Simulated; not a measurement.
# H_i (bond centre, by O) (0) in a 56-atom cell of Na2WO4 (Fd-3m)

Aim: the structure, spin and electronic states of H_i (bond centre, by O) in Na2WO4 (Fd-3m) with charge 0. The model is a cell of 56 host atoms with 1 H put in.

Main program and level: unnamed code; plane-wave PAW DFT, PBEsol; relaxation and single points of a defect supercell.

## 1. The structure

The cell holds 57 atoms: 16 Na, 8 W, 32 O and 1 H. Cell: a = 9.109 Å, b = 9.109 Å, c = 9.109 Å, α = 90.0°, β = 90.0°, γ = 90.0°. It derives from Na2WO4 (space group Fd-3m). Nearest the centre at fractional (0.443, 0.443, 0.443): H57 at 0.00 Å, O53 at 0.89 Å, W24 at 0.90 Å, O52 at 2.25 Å, O47 at 2.25 Å, O42 at 2.25 Å, Na9 at 3.03 Å, Na1 at 3.03 Å.

Screening for the image-charge correction: ε∞ = 2.87, ε0 = 6.09, from a response run on this crystal (DFPT, PBEsol) at that run's own cell.

The cell's shortest repeat is 9.1 Å.

The total moment is held at 1 μB.

## 2. Relaxation, PBEsol

Each atom starts 0.05 Å or so off its site in a random direction: a symmetric start keeps its symmetry, and would miss off-centre moves and Jahn–Teller distortions. Forces are taken at one point at (¼, ¼, ¼). The electron count is odd, so at least one spin is unpaired; this run locks the moment at 1 μB.

Input file q0_M1.relax/input.yaml:

```yaml
crystal:
  lattice:
    - [9.1091061, 0.0, 0.0]
    - [0.0, 9.1091061, 0.0]
    - [0.0, 0.0, 9.1091061]
  atoms:
    - { symbol: Na, position: [0.125, 0.375, 0.375] }
    - { symbol: Na, position: [0.125, 0.875, 0.875] }
    - { symbol: Na, position: [0.625, 0.375, 0.875] }
    - { symbol: Na, position: [0.625, 0.875, 0.375] }
    - { symbol: Na, position: [0.375, 0.125, 0.375] }
    - { symbol: Na, position: [0.375, 0.625, 0.875] }
    - { symbol: Na, position: [0.875, 0.125, 0.875] }
    - { symbol: Na, position: [0.875, 0.625, 0.375] }
    - { symbol: Na, position: [0.375, 0.375, 0.125] }
    - { symbol: Na, position: [0.375, 0.875, 0.625] }
    - { symbol: Na, position: [0.875, 0.375, 0.625] }
    - { symbol: Na, position: [0.875, 0.875, 0.125] }
    - { symbol: Na, position: [0.125, 0.125, 0.125] }
    - { symbol: Na, position: [0.125, 0.625, 0.625] }
    - { symbol: Na, position: [0.625, 0.125, 0.625] }
    - { symbol: Na, position: [0.625, 0.625, 0.125] }
    - { symbol: W, position: [0.25, 0.25, 0.75] }
    - { symbol: W, position: [0.25, 0.75, 0.25] }
    - { symbol: W, position: [0.75, 0.25, 0.25] }
    - { symbol: W, position: [0.75, 0.75, 0.75] }
    - { symbol: W, position: [0.0, 0.0, 0.5] }
    - { symbol: W, position: [0.0, 0.5, 0.0] }
    - { symbol: W, position: [0.5, 0.0, 0.0] }
    - { symbol: W, position: [0.5, 0.5, 0.5] }
    - { symbol: O, position: [0.36328797, 0.13671203, 0.63671203] }
    - { symbol: O, position: [0.36328797, 0.63671203, 0.13671203] }
    - { symbol: O, position: [0.86328797, 0.13671203, 0.13671203] }
    - { symbol: O, position: [0.86328797, 0.63671203, 0.63671203] }
    - { symbol: O, position: [0.13671203, 0.36328797, 0.63671203] }
    - { symbol: O, position: [0.13671203, 0.86328797, 0.13671203] }
    - { symbol: O, position: [0.63671203, 0.36328797, 0.13671203] }
    - { symbol: O, position: [0.63671203, 0.86328797, 0.63671203] }
    - { symbol: O, position: [0.13671203, 0.13671203, 0.86328797] }
    - { symbol: O, position: [0.13671203, 0.63671203, 0.36328797] }
    - { symbol: O, position: [0.63671203, 0.13671203, 0.36328797] }
    - { symbol: O, position: [0.63671203, 0.63671203, 0.86328797] }
    - { symbol: O, position: [0.36328797, 0.36328797, 0.86328797] }
    - { symbol: O, position: [0.36328797, 0.86328797, 0.36328797] }
    - { symbol: O, position: [0.86328797, 0.36328797, 0.36328797] }
    - { symbol: O, position: [0.86328797, 0.86328797, 0.86328797] }
    - { symbol: O, position: [0.38671203, 0.11328797, 0.11328797] }
    - { symbol: O, position: [0.38671203, 0.61328797, 0.61328797] }
    - { symbol: O, position: [0.88671203, 0.11328797, 0.61328797] }
    - { symbol: O, position: [0.88671203, 0.61328797, 0.11328797] }
    - { symbol: O, position: [0.11328797, 0.38671203, 0.11328797] }
    - { symbol: O, position: [0.11328797, 0.88671203, 0.61328797] }
    - { symbol: O, position: [0.61328797, 0.38671203, 0.61328797] }
    - { symbol: O, position: [0.61328797, 0.88671203, 0.11328797] }
    - { symbol: O, position: [0.11328797, 0.11328797, 0.38671203] }
    - { symbol: O, position: [0.11328797, 0.61328797, 0.88671203] }
    - { symbol: O, position: [0.61328797, 0.11328797, 0.88671203] }
    - { symbol: O, position: [0.61328797, 0.61328797, 0.38671203] }
    - { symbol: O, position: [0.38671203, 0.38671203, 0.38671203] }
    - { symbol: O, position: [0.38671203, 0.88671203, 0.88671203] }
    - { symbol: O, position: [0.88671203, 0.38671203, 0.88671203] }
    - { symbol: O, position: [0.88671203, 0.88671203, 0.38671203] }
    - { symbol: H, position: [0.442943, 0.442943, 0.442943] }
  host:
    repeats: [1, 1, 1]
    atoms:
      - { symbol: Na, position: [0.125, 0.375, 0.375] }
      - { symbol: Na, position: [0.125, 0.875, 0.875] }
      # ... 54 more atoms of the perfect host
basis:
  ecutwfc: 420
  xc_grid: 2
hamiltonian:
  xc: pbesol
kpoints:
  mp_grid: { grid: [1, 1, 1], shift: [0.25, 0.25, 0.25] }
magnetization:
  spin_polarized: true
  initial_magnetization: 1
  spin_locking: { lock_magnetization: hard }
scf:
  occupations: { method: fixed }
  max_iter: 100
output:
  forces: true
  charged_corrections:
    epsilon: 2.87
    static_epsilon: 6.09
    defect_position: [0.442943, 0.442943, 0.442943]
relax:
  f_tol: 0.02
  max_steps: 80
  random_displacement: { amplitude: 0.05, seed: 2722 }
checkpoint:
  write: "../q0_M1.relax.run"
  compress: false
  write_wavefunctions: true
  write_every: 100000
```

Command:

```bash
> dft run input.yaml --threads 4 --pin off --max-ram 7536MiB --backend cpu --events-out ev --progress --plain --runs-dir out
```

Numbers of over 12 decimals in the logs are rounded to 6 here.

Log:

```text
[... repeated set-up lines and file paths are left out, and long positions are rounded to six places ...]
Engine: dft, aarch64-unknown-linux-gnu
Pseudopotentials: kind: paw
Pseudopotential: Na, paw, valence charge 9, recommended cutoff 420 eV (normal), Na.paw
Pseudopotential: W, paw, valence charge 14, recommended cutoff 420 eV (normal), W.paw
Pseudopotential: O, paw, valence charge 6, recommended cutoff 420 eV (normal), O.paw
Pseudopotential: H, paw, valence charge 1, recommended cutoff 420 eV (normal), H.paw
Functional definition: PBEsol
  exchange = pbesol_x
  correlation = pbesol_c
Crystal: 57 atoms, lattice volume = 755.835 Å³
Basis set: ecut = 420 eV, 14771 PW (Γ), exchange–correlation on 128×128×128 points (8 copies of the dense FFT grid, shifted against one another)
Bands: 282, of which v1, the nominal top of the filled ones, is band 225 counted from 1 (224 counted from 0)
Symmetry: 1 space group operations
k-points: 1
Non-local potential: Na, projectors of the file, l = 0: 3, l = 1: 2, l = 2: 1
Non-local potential: W, projectors of the file, l = 0: 3, l = 1: 2, l = 2: 2, l = 3: 1
Non-local potential: O, projectors of the file, l = 0: 2, l = 1: 2, l = 2: 1
Non-local potential: H, projectors of the file, l = 0: 2, l = 1: 1
PAW form: soft (Blöchl's): semilocal exchange-correlation on the pseudo side does not see the compensation charge
PAW frozen core: Na, regenerated for the run's functional, and the local potential with it (the file was generated under x = pbe(κ = 0.804, μ = 0.219515), c = pbe(β = 0.066725))
PAW frozen core: W, regenerated for the run's functional, and the local potential with it (the file was generated under x = pbe(κ = 0.804, μ = 0.219515), c = pbe(β = 0.066725))
PAW frozen core: O, regenerated for the run's functional, and the local potential with it (the file was generated under x = pbe(κ = 0.804, μ = 0.219515), c = pbe(β = 0.066725))
PAW one-centre angular grid: Na, 110 points (default); XC on 64 Gauss nodes
PAW one-centre angular grid: W, 590 points (default); XC on 64 Gauss nodes
PAW one-centre angular grid: O, 110 points (default); XC on 64 Gauss nodes
PAW one-centre angular grid: H, 110 points (default); XC on 64 Gauss nodes
Initial density: superposition of atomic densities (chi_scale 0.1, normalization cell, long waves kept (reshape's long-wave potential 0.19 eV rms))
Starting moments: Σ|m| = 1 μB on 57 of 57 sites
Initial wavefunctions: pseudopotential atomic-orbital guess
Functional: x = pbesol(κ = 0.804, μ = 0.123457), c = pbesol(β = 0.046)
SCF iter   1: F=—  HF=-123695.520613 eV  |F-HF|=—  |Δ(HF+E_count)|=         —  Δρ=5.72e-2 (↑5.55e-2 ↓5.72e-2)  dr2=1.72e2  dr2_m=4.98e-2  M=1.000 μB ∫|m|=1.004 μB  β_m=0.30  ethr=3.10e-3  ⟨swp⟩=5.0  Hψ=1854  notcnv=0  defer=104
preconditioner: auto → Resta (q_TF=auto, 2.501 Å⁻¹)  ε∞=3.7  [insulator: Δε(μ)=0.366 eV  Ē_g=13.054 eV  n_scr=202 (ndim 8)  ℏωp=21.6 eV  f_vac=0.000  ε∞_Penn≈3.7]
spin=Collinear: Resta preconditioning applied to the charge; magnetization (m = ρ↑ − ρ↓) channel mixes plain (no charge-response kernel on spin).
SCF iter   2: F=—  HF=-123660.945292 eV  |F-HF|=—  |Δ(HF+E_count)|=    3.46e1  Δρ=3.22e-2 (↑3.22e-2 ↓3.22e-2)  dr2=4.82e1  dr2_m=1.72e-1  M=1.000 μB ∫|m|=1.036 μB  β_m=0.43  ethr=3.10e-3  ⟨swp⟩=3.0  Hψ=971  notcnv=0  defer=107
SCF iter   3: F=—  HF=-123646.868950 eV  |F-HF|=—  |Δ(HF+E_count)|=    1.41e1  Δρ=1.27e-2 (↑1.27e-2 ↓1.24e-2)  dr2=6.59e0  dr2_m=4.68e-2  M=1.000 μB ∫|m|=1.038 μB  β_m=0.55  ethr=3.10e-3  ⟨swp⟩=3.0  Hψ=1009  notcnv=0  defer=106
SCF iter   4: F=—  HF=-123644.718923 eV  |F-HF|=—  |Δ(HF+E_count)|=    2.15e0  Δρ=6.88e-3 (↑6.88e-3 ↓5.89e-3)  dr2=1.45e0  dr2_m=2.43e-2  M=1.000 μB ∫|m|=1.043 μB  β_m=0.62  ethr=1.47e-3  ⟨swp⟩=3.0  Hψ=674  notcnv=0  defer=109
SCF iter   5: F=—  HF=-123644.442360 eV  |F-HF|=—  |Δ(HF+E_count)|=   2.77e-1  Δρ=4.93e-3 (↑4.93e-3 ↓4.24e-3)  dr2=6.15e-1  dr2_m=1.40e-2  M=1.000 μB ∫|m|=1.048 μB  β_m=0.57  ethr=3.23e-4  ⟨swp⟩=3.0  Hψ=1015  notcnv=0  defer=109
SCF iter   6: F=—  HF=-123644.347427 eV  |F-HF|=—  |Δ(HF+E_count)|=   9.49e-2  Δρ=1.19e-3 (↑1.19e-3 ↓1.06e-3)  dr2=2.30e-2  dr2_m=7.60e-4  M=1.000 μB ∫|m|=1.055 μB  β_m=0.66  ethr=1.37e-4  ⟨swp⟩=3.5  Hψ=710  notcnv=0  defer=111
SCF iter   7: F=—  HF=-123644.359971 eV  |F-HF|=—  |Δ(HF+E_count)|=   1.25e-2  Δρ=1.29e-3 (↑1.29e-3 ↓5.82e-4)  dr2=1.91e-2  dr2_m=2.03e-3  M=1.000 μB ∫|m|=1.055 μB  β_m=0.59  ethr=5.13e-6  ⟨swp⟩=3.0  Hψ=989  notcnv=0  defer=111
SCF iter   8: F=—  HF=-123644.360454 eV  |F-HF|=—  |Δ(HF+E_count)|=   4.83e-4  Δρ=3.07e-4 (↑3.07e-4 ↓2.78e-4)  dr2=2.11e-3  dr2_m=5.58e-5  M=1.000 μB ∫|m|=1.055 μB  β_m=0.54  ethr=4.25e-6  ⟨swp⟩=3.5  Hψ=776  notcnv=0  defer=111
SCF iter   9: F=—  HF=-123644.362465 eV  |F-HF|=—  |Δ(HF+E_count)|=   2.01e-3  Δρ=1.17e-4 (↑1.17e-4 ↓8.22e-5)  dr2=1.70e-4  dr2_m=1.84e-5  M=1.000 μB ∫|m|=1.055 μB  β_m=0.70  ethr=4.69e-7  ⟨swp⟩=2.0  Hψ=762  notcnv=0  defer=111
SCF iter  10: F=—  HF=-123644.362600 eV  |F-HF|=—  |Δ(HF+E_count)|=   1.35e-4  Δρ=7.73e-5 (↑7.73e-5 ↓6.51e-5)  dr2=1.41e-4  dr2_m=2.69e-6  M=1.000 μB ∫|m|=1.055 μB  β_m=0.61  ethr=3.79e-8  ⟨swp⟩=2.5  Hψ=914  notcnv=0  defer=111
SCF iter  11: F=—  HF=-123644.362594 eV  |F-HF|=—  |Δ(HF+E_count)|=   6.10e-6  Δρ=2.23e-5 (↑2.23e-5 ↓1.95e-5)  dr2=1.33e-5  dr2_m=4.04e-7  M=1.000 μB ∫|m|=1.055 μB  β_m=0.59  ethr=3.14e-8  ⟨swp⟩=2.0  Hψ=701  notcnv=0  defer=111
SCF iter  12: F=-123644.362594 eV  HF=-123644.362595 eV  |F-HF|=5.04e-7  |Δ(HF+E_count)|=   8.84e-7  Δρ=1.04e-5 (↑1.04e-5 ↓9.36e-6)  dr2=2.60e-6  dr2_m=6.77e-8  M=1.000 μB ∫|m|=1.055 μB  ethr=2.23e-9  ⟨swp⟩=3.0  Hψ=1398  notcnv=0
SCF 1 converged in 12 iterations: F = -123644.362594 eV  dr2 = 2.60e-6
  greatest PAW one-centre occupation: 1.000 electrons in one spin orbital (limit 2), on the W atom at site 20 (counted from 0), in its partial waves of l = 0
relax step   1: F+E_penalty+E_count = -123644.36259424 eV  Δ(F+E_penalty+E_count) = +0.000e0 eV  max|allowed force component| = 5.190e1 eV/Å  Δτ_max = 0.0000 Å  (12 SCF iters, dr2 threshold 1.00e-5 eV, accepted)
[... the SCF cycles and remarks between the steps are left out from here to the last step ...]
relax step   2: F+E_penalty+E_count = -123660.20180501 eV  Δ(F+E_penalty+E_count) = -1.584e1 eV  max|allowed force component| = 1.155e1 eV/Å  Δτ_max = 0.1912 Å  (9 SCF iters, dr2 threshold 1.00e-4 eV, accepted)
relax step   3: F+E_penalty+E_count = -123663.61536836 eV  Δ(F+E_penalty+E_count) = -3.414e0 eV  max|allowed force component| = 5.006e0 eV/Å  Δτ_max = 0.1934 Å  (7 SCF iters, dr2 threshold 1.00e-4 eV, accepted)
[...]
relax step   8: F+E_penalty+E_count = -123665.63735244 eV  Δ(F+E_penalty+E_count) = -1.490e-1 eV  max|allowed force component| = 2.431e0 eV/Å  Δτ_max = 0.2000 Å  (7 SCF iters, dr2 threshold 1.00e-4 eV, accepted)
relax step   9: F+E_penalty+E_count = -123665.94829670 eV  Δ(F+E_penalty+E_count) = -3.109e-1 eV  max|allowed force component| = 2.437e0 eV/Å  Δτ_max = 0.1971 Å  (7 SCF iters, dr2 threshold 1.00e-4 eV, accepted)
relax step  10: F+E_penalty+E_count = -123666.32967458 eV  Δ(F+E_penalty+E_count) = -3.814e-1 eV  max|allowed force component| = 2.523e0 eV/Å  Δτ_max = 0.1974 Å  (8 SCF iters, dr2 threshold 1.00e-4 eV, accepted)
relax step  11: F+E_penalty+E_count = -123666.59653516 eV  Δ(F+E_penalty+E_count) = -2.669e-1 eV  max|allowed force component| = 2.159e0 eV/Å  Δτ_max = 0.1929 Å  (8 SCF iters, dr2 threshold 1.00e-4 eV, accepted)
relax step  12: F+E_penalty+E_count = -123666.84749803 eV  Δ(F+E_penalty+E_count) = -2.510e-1 eV  max|allowed force component| = 1.121e0 eV/Å  Δτ_max = 0.1385 Å  (7 SCF iters, dr2 threshold 1.00e-4 eV, accepted)
relax step  13: F+E_penalty+E_count = -123666.91153131 eV  Δ(F+E_penalty+E_count) = -6.403e-2 eV  max|allowed force component| = 4.124e-1 eV/Å  Δτ_max = 0.2000 Å  (6 SCF iters, dr2 threshold 1.00e-4 eV, accepted)
relax step  14: F+E_penalty+E_count = -123666.96027914 eV  Δ(F+E_penalty+E_count) = -4.875e-2 eV  max|allowed force component| = 1.359e-1 eV/Å  Δτ_max = 0.1013 Å  (6 SCF iters, dr2 threshold 2.30e-5 eV, accepted)
relax step  15: F+E_penalty+E_count = -123666.96376806 eV  Δ(F+E_penalty+E_count) = -3.489e-3 eV  max|allowed force component| = 1.327e-1 eV/Å  Δτ_max = 0.0253 Å  (7 SCF iters, dr2 threshold 2.00e-6 eV, accepted)
relax step  16: F+E_penalty+E_count = -123666.96528375 eV  Δ(F+E_penalty+E_count) = -1.516e-3 eV  max|allowed force component| = 3.213e-2 eV/Å  Δτ_max = 0.0084 Å  (6 SCF iters, dr2 threshold 1.91e-6 eV, accepted)
SCF iter   1: F=—  HF=-123666.963762 eV  |F-HF|=—  |Δ(HF+E_count)|=         —  Δρ=1.61e-4 (↑1.61e-4 ↓1.51e-4)  dr2=2.90e-4  dr2_m=1.93e-5  M=1.000 μB ∫|m|=1.099 μB  β_m=0.30  ethr=1.03e-6  ⟨swp⟩=4.5  Hψ=1020  notcnv=0  defer=111
SCF iter   2: F=—  HF=-123666.963724 eV  |F-HF|=—  |Δ(HF+E_count)|=   3.80e-5  Δρ=1.14e-4 (↑1.14e-4 ↓1.07e-4)  dr2=1.41e-4  dr2_m=1.02e-5  M=1.000 μB ∫|m|=1.099 μB  β_m=0.61  ethr=6.45e-8  ⟨swp⟩=2.0  Hψ=719  notcnv=0  defer=97
SCF iter   3: F=—  HF=-123666.963694 eV  |F-HF|=—  |Δ(HF+E_count)|=   3.03e-5  Δρ=4.42e-5 (↑4.42e-5 ↓4.40e-5)  dr2=5.07e-5  dr2_m=4.71e-7  M=1.000 μB ∫|m|=1.099 μB  β_m=0.52  ethr=3.13e-8  ⟨swp⟩=2.0  Hψ=826  notcnv=0  defer=97
SCF iter   4: F=—  HF=-123666.965503 eV  |F-HF|=—  |Δ(HF+E_count)|=   1.81e-3  Δρ=9.16e-6 (↑9.16e-6 ↓8.57e-6)  dr2=1.35e-6  dr2_m=2.69e-8  M=1.000 μB ∫|m|=1.099 μB  β_m=0.70  ethr=1.13e-8  ⟨swp⟩=2.0  Hψ=672  notcnv=0  defer=97
SCF iter   5: F=—  HF=-123666.965503 eV  |F-HF|=—  |Δ(HF+E_count)|=   1.95e-7  Δρ=4.01e-6 (↑4.01e-6 ↓3.67e-6)  dr2=3.78e-7  dr2_m=4.28e-9  M=1.000 μB ∫|m|=1.099 μB  β_m=0.77  ethr=3.00e-10  ⟨swp⟩=2.5  Hψ=774  notcnv=0  defer=97
SCF iter   6: F=—  HF=-123666.965503 eV  |F-HF|=—  |Δ(HF+E_count)|=   7.47e-8  Δρ=2.50e-6 (↑2.50e-6 ↓2.49e-6)  dr2=1.47e-7  dr2_m=2.20e-10  M=1.000 μB ∫|m|=1.099 μB  β_m=0.66  ethr=8.41e-11  ⟨swp⟩=3.0  Hψ=726  notcnv=0  defer=97
SCF iter   7: F=-123666.965503 eV  HF=-123666.965503 eV  |F-HF|=3.30e-9  |Δ(HF+E_count)|=   2.13e-8  Δρ=8.78e-7 (↑8.78e-7 ↓8.28e-7)  dr2=1.40e-8  dr2_m=1.51e-10  M=1.000 μB ∫|m|=1.099 μB  ethr=2.23e-11  ⟨swp⟩=4.0  Hψ=1420  notcnv=0
SCF 17 converged in 7 iterations: F = -123666.965503 eV  dr2 = 1.40e-8
relax step  17: F+E_penalty+E_count = -123666.96550314 eV  Δ(F+E_penalty+E_count) = -2.194e-4 eV  max|allowed force component| = 9.976e-3 eV/Å  Δτ_max = 0.0034 Å  (7 SCF iters, accepted)
NSCF: frozen V_eff on 1 k-points
the band table was solved once a step of the walk had ended and its energy, with any forces and stress, was formed, with the checks that follow a solve (2244 applications of the Hamiltonian). They found nothing against the state; [...]
SCF converged after 7 iterations
Stability checked in part: among states of this total moment the steps that led to this state did not find it unstable. No probe was made; neither looks for a lower state of another moment (fixed_total_moment; see scf.lower_state_search)
Magnetization: 1.0000 μB (225.0000 up, 224.0000 down)
Absolute magnetization: 1.1017 μB (∫|ρ↑−ρ↓|, with the PAW one-centre terms)
Spin contamination: 0.0026 ħ² per cell (⟨S²⟩ above its minimum at these occupations)
Per-site moments (μB) at R_I (Å): [(0.000236329, 0.965179), (2.138076489048621e-5, 0.979447), (3.739695238321753e-5, 0.948110), [... 54 left out ...]
Free energy (F): -123666.965503 eV
Harris-Foulkes:  -123666.965503 eV  (|F-HF|=3.30e-9)
Internal energy: -123666.965503 eV  (E = F + TS)
E sigma→0 (E₀):  -123666.965503 eV
Fermi energy:    8.236989 (↑ 8.236989, ↓ 4.606903) eV
--- Per-component energies (eV) ---
  E_band       = -5790.903218
  E_kinetic    = 11111.341693
  E_local      = -40114.831704  (includes V_loc(G=0)·N_el)
  E_nonlocal   = 3424.177623
  E_hartree    = 14121.134076
  E_xc         = -5060.015224
  E_vxc        = -5682.523889  (∫ρ·V_xc dr)
  E_paw        = -76412.333808  (= ΣΔE_a)
  E_vpaw       = -2771.413117  (= ΣTr[D̂ρ^β])
  E_aug_tail   = 0.077797  (compensation charges beyond the density's cutoff)
  E_ewald      = -30740.294608
  E_core_change = 3.778651  (= ΣΔE_core)
  E_smearing   = -0.000000  (= −TS)
  E_closure    = 0.000000  (closes the sum)
  Σ components = -123666.965503   (vs F -123666.965503, Δ=0.00e0)
--- Forces (eV/Å), atoms counted from 1 ---
  atom   1  Na    -0.00089883    -0.00078814     0.00023558
  atom   2  Na    -0.00021300    -0.00013152     0.00008750
  [... 2 atoms left out ...]
  atom   5  Na     0.00258190     0.00051510     0.00036514
  [... 3 atoms left out ...]
  atom   9  Na    -0.00221276    -0.00074459     0.00230284
  [... 14 atoms left out ...]
  atom  24  W      0.00318971    -0.00343116    -0.00941495
  [... 4 atoms left out ...]
  atom  29  O     -0.00119142     0.00200068    -0.00082931
  [... 12 atoms left out ...]
  atom  42  O      0.00074530    -0.00204864     0.00065093
  [... 4 atoms left out ...]
  atom  47  O     -0.00316870     0.00301596    -0.00052214
  [... 4 atoms left out ...]
  atom  52  O     -0.00072836    -0.00185215     0.00227157
  atom  53  O     -0.00112099     0.00098650     0.00312377
  [... 3 atoms left out ...]
  atom  57  H      0.00198039     0.00402597     0.00338159
  max |Σ_I F_I| component: 1.35e-4 eV/Å
--- Band table (eV) ---
  k-point 0 ↑: bands = ["-68.5777", "-68.4981", "-68.4944", "-68.4763", [... 274 left out ...] "14.5660", "14.7260", "14.7524", "14.7788"]
  k-point 0 ↓: bands = ["-68.5723", "-68.4980", "-68.4934", "-68.4762", [... 274 left out ...] "14.5895", "14.7374", "14.7793", "14.8229"]
--- Relaxed structure (17 steps of the walk, 17 accepted, 0 SCFs on fresh bases) ---
  F+E_penalty+E_count = -123666.96550314 eV   max|allowed force component| = 9.976e-3 eV/Å
  atoms:
    - { symbol: Na, position: [0.128133, 0.375002, 0.375679] }
    - { symbol: Na, position: [0.124031, 0.875696, 0.877178] }
    [... 2 atoms left out ...]
    - { symbol: Na, position: [0.377648, 0.122907, 0.374723] }
    [... 3 atoms left out ...]
    - { symbol: Na, position: [0.355037, 0.373127, 0.103133] }
    [... 14 atoms left out ...]
    - { symbol: W, position: [0.503853, 0.504690, 0.529009] }
    [... 4 atoms left out ...]
    - { symbol: O, position: [0.134604, 0.364677, 0.632256] }
    [... 12 atoms left out ...]
    - { symbol: O, position: [0.387655, 0.626606, 0.629529] }
    [... 4 atoms left out ...]
    - { symbol: O, position: [0.617729, 0.386160, 0.634863] }
    [... 4 atoms left out ...]
    - { symbol: O, position: [0.606027, 0.607616, 0.389073] }
    - { symbol: O, position: [0.422200, 0.387991, 0.364628] }
    [... 3 atoms left out ...]
    - { symbol: H, position: [0.499429, 0.396551, 0.286424] }
```

It took 4.4 min on 4 threads of Arm Neoverse V2, shared host; peak memory 2.5 GiB.

The steps of the relaxation:

| step | energy less that of the first step (eV) | largest force component (eV/Å) |
| --- | --- | --- |
| 1 | 0.0000 | 51.8994 |
| 2 | -15.8392 | 11.5464 |
| 3 | -19.2528 | 5.0065 |
| 4 | -20.5755 | 1.5904 |
| 5 | -20.8099 | 1.2833 |
| 6 | -21.0049 | 1.4735 |
| 7 | -21.1257 | 1.9247 |
| 8 | -21.2748 | 2.4314 |
| 9 | -21.5857 | 2.4375 |
| 10 | -21.9671 | 2.5230 |
| 11 | -22.2339 | 2.1595 |
| 12 | -22.4849 | 1.1215 |
| 13 | -22.5489 | 0.4124 |
| 14 | -22.5977 | 0.1359 |
| 15 | -22.6012 | 0.1327 |
| 16 | -22.6027 | 0.0321 |
| 17 | -22.6029 | 0.0100 |

The atoms that moved most (Å, from the sites as typed, ahead of the random displacement, the mean shift of all atoms taken out):

| atom | dx | dy | dz | length |
| --- | --- | --- | --- | --- |
| H57 | 0.509 | -0.418 | -1.433 | 1.577 |
| O53 | 0.317 | 0.016 | -0.208 | 0.380 |
| Na9 | -0.188 | -0.012 | -0.206 | 0.279 |
| W24 | 0.029 | 0.047 | 0.257 | 0.263 |
| O47 | 0.035 | 0.000 | 0.190 | 0.193 |
| O42 | 0.003 | 0.126 | 0.141 | 0.189 |
| O31 | -0.080 | -0.017 | 0.110 | 0.137 |
| Na3 | 0.004 | 0.015 | 0.101 | 0.102 |

The largest force component ends at 0.0100 eV/Å, within the tolerance of 0.02 eV/Å. The energy fell by 22.60 eV, counted from the randomly displaced start.

Neighbours of H57 at the end:

| atom | distance (Å) |
| --- | --- |
| O53 | 1.004 |
| O31 | 1.745 |
| Na9 | 2.136 |
| O52 | 2.348 |
| W24 | 2.420 |
| W19 | 2.686 |
| Na16 | 2.757 |
| Na5 | 2.844 |
| O35 | 2.848 |
| O26 | 2.859 |

(Continued in part 2 of 2.)

[Logs are printed without paths, hosts, clocks, repeated set-up lines and the standing remarks that a program may print on its own settings, such as how far it seeks lower states.]

[Hosts, paths, dates, database ids (printed as entryN), source tags and the programs' standing remarks are cut or masked in the printed files.]

[A defect's name tells the site on which it was built; relaxed atoms can leave that site.]

[For some hosts the program warned that the k-mesh of the response run may be too coarse for force constants and the static dielectric constant; such warnings are not shown here.]
